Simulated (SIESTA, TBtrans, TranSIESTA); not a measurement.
# H2 in line between two Pt chains (relaxed at zero bias, lead layers held): electron transport, part 5 of 5

The experiment to be met: platinum break junctions in hydrogen at 4.2 K show a sharp histogram peak just below 1 G0, assigned to one H2 molecule in the contact (Measurement of the conductance of a hydrogen molecule (2002), arXiv cond-mat/0208407). How does H2 in line between two Pt chains (relaxed at zero bias, lead layers held) carry current as the voltage rises? The current runs along the third cell vector; the first and last atoms are layers of the leads.

SIESTA 5.4.2, TranSIESTA 5.4.2 and TBtrans 5.4.2; PBE, numerical atomic orbitals (DZP), PseudoDojo norm-conserving files converted to PSML; Green functions with half-infinite leads (the session's first sound run).

So far. Step 10 (The open system under bias, bias -0.9 V): The open region is not held to a fixed charge; it ends 0.023 electron over neutrality, which is small. The potential overshoots the leads' levels inside the junction. Step 12 (Transmission and current under bias, bias -0.9 V): The current is -53.2 μA for both spins, so I/V is 0.763 G0. TBtrans prints one spin, half of that. It rests on the potential of the step before, which overshoots the leads' levels, so it shares that doubt.

### 15. The junction at zero bias: xc = "DRSLL" and eta = 1e-05

This step: DRSLL, numerical atomic orbitals (DZP), PseudoDojo norm-conserving files converted to PSML; open system by non-equilibrium Green functions (TranSIESTA 5.4.2).

Changed here: functional DRSLL, eta 1.00e-5 eV. The functional moves the levels of the channel against the Fermi level. The pseudopotentials stay those of the first functional, a mismatch that the program tolerates. The electrode was run again at this level first.

The input, DEV.fdf:

```
SystemLabel DEV
NumberOfAtoms 14
NumberOfSpecies 2
%block ChemicalSpeciesLabel
  1 78 Pt
  2 1 H
%endblock ChemicalSpeciesLabel
LatticeConstant 1.0 Ang
%block LatticeVectors
  9.000000 0.000000 0.000000
  0.000000 9.000000 0.000000
  0.000000 0.000000 30.155600
%endblock LatticeVectors
AtomicCoordinatesFormat Ang
%block AtomicCoordinatesAndAtomicSpecies
  4.500000 4.500000 1.200000 1
  4.500000 4.500000 3.600000 1
  4.500000 4.500000 6.000000 1
  4.500000 4.500000 8.400000 1
  4.500000 4.500000 10.693269 1
  4.500000 4.500000 13.014258 1
  4.500000 4.500000 14.631070 2
  4.500000 4.500000 15.524540 2
  4.500000 4.500000 17.141349 1
  4.500000 4.500000 19.462319 1
  4.500000 4.500000 21.755600 1
  4.500000 4.500000 24.155600 1
  4.500000 4.500000 26.555600 1
  4.500000 4.500000 28.955600 1
%endblock AtomicCoordinatesAndAtomicSpecies
XC.Functional VDW
XC.Authors DRSLL
PAO.BasisSize DZP
PAO.EnergyShift 0.01 Ry
PAO.SplitNorm 0.15
Mesh.Cutoff 300 Ry
ElectronicTemperature 300 K
Spin non-polarized
MaxSCFIterations 200
SCF.MustConverge true
SCF.DM.Tolerance 0.002
SCF.H.Tolerance 0.03 eV
TS.SCF.DM.Tolerance 0.0001
TS.SCF.H.Tolerance 2.205e-04 Ry
SCF.Mixer.Method Pulay
SCF.Mixer.Weight 0.1
SCF.Mixer.History 10
WriteMullikenPop 1
%block kgrid.MonkhorstPack
  1 0 0 0.0
  0 1 0 0.0
  0 0 5 0.0
%endblock kgrid.MonkhorstPack
%block TS.Elecs
  Left
  Right
%endblock TS.Elecs
%block TS.Elec.Left
  HS ELEC.TSHS
  DM-init bulk
  chemical-potential Left
  semi-inf-direction -A3
  electrode-position 1
  bulk true
  Eta 1e-05 eV
  Out-of-core true
  tbt.Out-of-core false
%endblock TS.Elec.Left
%block TS.Elec.Right
  HS ELEC.TSHS
  DM-init bulk
  chemical-potential Right
  semi-inf-direction +A3
  electrode-position end -1
  bulk true
  Eta 1e-05 eV
  Out-of-core true
  tbt.Out-of-core false
%endblock TS.Elec.Right
%block TS.ChemPots
  Left
  Right
%endblock TS.ChemPots
%block TS.ChemPot.Left
  mu V/2
  contour.eq
    begin
      C-Left
      T-Left
    end
%endblock TS.ChemPot.Left
%block TS.Contour.C-Left
  part circle
  from -120.0 eV + V/2 to -10 kT + V/2
  points 40
  method g-legendre
%endblock TS.Contour.C-Left
%block TS.Contour.T-Left
  part tail
  from prev to inf
  points 10
  method g-fermi
%endblock TS.Contour.T-Left
%block TS.ChemPot.Right
  mu -V/2
  contour.eq
    begin
      C-Right
      T-Right
    end
%endblock TS.ChemPot.Right
%block TS.Contour.C-Right
  part circle
  from -120.0 eV - V/2 to -10 kT - V/2
  points 40
  method g-legendre
%endblock TS.Contour.C-Right
%block TS.Contour.T-Right
  part tail
  from prev to inf
  points 10
  method g-fermi
%endblock TS.Contour.T-Right
TS.Elecs.Neglect.Principal true
TS.Contours.Eq.Pole 2.5 eV
%block TS.Contours.nEq
  neq
%endblock TS.Contours.nEq
%block TS.Contour.nEq.neq
  part line
  from -|V|/2 - 5 kT to |V|/2 + 5 kT
  delta 0.02 eV
  method mid-rule
%endblock TS.Contour.nEq.neq
SaveElectrostaticPotential true
DM.UseSaveDM true
SolutionMethod transiesta
TS.Voltage 0 eV
TS.SCF.dQ.Converge false
TS.Contours.nEq.Eta 0.005 eV
```

The run is started by

```sh
$ OMP_NUM_THREADS=1 mpirun -n 4 siesta DEV.fdf > main.v0.scf0.out
```

What it wrote:

```text
[...]
initatomlists: Number of atoms, orbitals, and projectors:     14   238   394
siesta: k-grid: Number of k-points = 3
ts: Voltage                                         =    0.0000 Volts
Attempting to read DM, EDM from TSDE file... Failed...
Attempting to read DM from file... Failed...
InitMesh: MESH = 96 x 96 x 320 = 2949120
[...]
iscf     Eharris(eV)        E_KS(eV)     FreeEng(eV)     dDmax    Ef(eV) dHmax(eV)
[...]
ts-scf:   11   -52641.936848   -52641.490521   -52641.490521  0.003034 -5.246304  0.030218
[...]
ts-q:    73.496    71.253     0.637    71.253     0.637  0.241E-01
ts-scf:   14   -52641.348102   -52641.351123   -52641.351123  0.000023 -5.246304  0.000376
[...]
SCF Convergence by DM+H criterion
max |DM_out - DM_in|         :     0.0000227602
max |H_out - H_in|      (eV) :     0.0003760475
     Q(TS) - Q(dev)          :     0.0240945563
SCF cycle converged after 14 iterations
Total charge                  [Q]  :    218.02409
Excess charge                [dQ]  :  2.40946E-02
siesta:         Total =  -42739.926128
siesta:         Fermi =      -5.246304
dhscf: Vacuum level (max, mean) =    0.208462    0.101827 eV
Job completed
```

The job ended after 5.6 min (4 MPI ranks of Arm Neoverse V2, shared host; peak memory 2.1 GiB).

This step gave:

* excess charge of the open region: 0.0241 e

The open region is not held to a fixed charge; it ends 0.024 electron over neutrality, which is small. The largest force on an atom between the electrode layers and over 3 Å from them is 0.45 eV/Å.

### 16. T(E) at 0 V: xc = "DRSLL" and eta = 1e-05

This step: DRSLL, numerical atomic orbitals (DZP), PseudoDojo norm-conserving files converted to PSML; open system by non-equilibrium Green functions (TBtrans 5.4.2).

The input, TBT.fdf:

```
TS.Voltage 0 eV
%block TBT.k
  1 0 0 0.0
  0 1 0 0.0
  0 0 1 0.0
%endblock TBT.k
%block TBT.Contour.line
  from -2.0125 eV to 2.0125 eV
  delta 0.025 eV
  method mid-rule
%endblock TBT.Contour.line
TBT.T.Bulk true
TBT.DOS.Gf true
TBT.T.Eig 3
TBT.Elecs.Eta 1e-05 eV
TBT.DOS.A true
TBT.Current.Orb true
%include DEV.fdf
```

The run is started by

```sh
$ OMP_NUM_THREADS=1 mpirun -n 4 tbtrans TBT.fdf > main.v0.tbt0.out
```

What it wrote:

```text
[set-up: chosen lines alone; mixer, timer, moment and ruler lines and repeats of a warning are left out throughout]
                           *  WELCOME TO TBtrans  *
reinit: Reading from file TBT.fdf
reinit: System Label: DEV
tbt: Number of transport k-points = 1
tbt: Electronic temperature (reference)             =  300.0000 K
tbt: No applied bias
tbt:           >> Electrodes <<
tbt: >> Left
tbt:   Chemical shift                               =    0.000000 eV
tbt:   Electronic temperature                       =  300.000000 K
[...]
tbt:   Chemical shift                               =    0.000000 eV
tbt:   Electronic temperature                       =  300.000000 K
tbt:   Electrode self-energy imaginary Eta          =  0.1000E-04 eV
ts:              >> TBtrans contour <<
 Left principal cell is perfect!
 Right principal cell is perfect!
Region (6): [A]-device
  [ 5 -- 10 ]
  [ 1 -- 4 ]
  [ 5 -- 6 ]
  [ 11 -- 14 ]
  [ 9 -- 10 ]
Region (3): [TRI] device region
tbt: [memory] sum of electrode and sparse: 1.023 MB
tbt: Estimated file size of DEV.TBT.nc: 3.586 MB
[...]
Currents (ensure entire Fermi function window):
Left -> Right, V [V] / I [A]:  0.00000     V /  0.00000     A
Left -> Right, V [V] / P [W]:  0.00000     V /  0.00000     W
```

It took 2.9 s on 4 MPI ranks; peak memory 0.2 GiB.

Numbers from this step:

```yaml
transmission_at_the_fermi_level: 0.9442
open_channels_of_the_lead: 4.000
conductance: 0.9455 G₀
thermopower: -1.991 μV/K
```

One spin. Transmission against energy, zero at the Fermi level:

```tsv
energy (eV)	transmission
-2.000	0.994
-1.800	1.02
-1.750	1.02
-1.600	1.03
-1.400	1.03
-1.200	1.04
-1.150	1.04
-1.000	1.04
-0.800	1.02
-0.600	0.974
-0.400	0.928
-0.200	0.915
0.000	0.944
0.200	1.02
0.275	1.09
0.400	0.713
0.600	0.936
0.700	1.08
0.800	0.888
1.000	0.949
1.200	0.981
1.400	0.995
1.600	1.000
1.800	0.999
2.000	0.996
```

The conductance is 0.945 G0, 0.56 % over that of the case first run. The largest eigenchannels at the Fermi level pass 0.89, 0.024 and 0.024.

### 17. Current against voltage, case functional DRSLL, eta 1.00e-5 eV

This step: DRSLL, numerical atomic orbitals (DZP), PseudoDojo norm-conserving files converted to PSML; open system by non-equilibrium Green functions (SIESTA post-processed).

The current through one cell, both spins by bias:

```tsv
bias (V)	self-consistent (μA)	from the zero-bias transmission (μA)
0.000	0	0
-0.300	-22.3	-22.1
-0.600	-38.3	-44.3
```

### 18. Outcome

| Item | Value |
| --- | --- |
| conductance, first run | 0.940 G₀ |
| conductance, functional DRSLL, eta 1.00e-5 eV | 0.945 G₀ |
| largest force component left on a free atom in the relaxation shown, at its settings | 0.0309 eV/Å |
| current at -0.9 V, first run | -53.2 μA |
| current at -0.6 V, functional DRSLL, eta 1.00e-5 eV | -38.3 μA |

The junction conducts 0.940 G0 at zero bias and carries -53.2 μA at -0.9 V. Against the experiment, the case first run gives 0.940 G0, which agrees. A histogram averages over many geometries, of which this is one. In the case first run the junction passes 24 % of what the lead's channels allow. At -0.9 V the self-consistent current is 0.83 times what the zero-bias transmission gives. Under bias the potential overshoots the leads' levels inside the junction. No spin polarisation was allowed, although thin structures of Pt can carry moments. The leads are evenly spaced chains of single atoms, an idealisation: real ones can dimerise or buckle, and some carry moments. Spin-orbit coupling is left out. Of the session's 19 records, 5 are not shown: repeated electrode runs and relaxations, cycles of the same form as earlier ones, some side tests of settings, or summaries that rest on unsound runs.

[Logs are printed without paths, hosts, clocks, repeated set-up lines and the standing remarks that a program may print on its own settings, such as how far it seeks lower states.]

[Hosts, paths, dates, database ids (printed as entryN), source tags and the programs' standing remarks are cut or masked in the printed files.]

[The hand estimate by Mott's formula is printed only where it lies within 25 % of the full integral.]
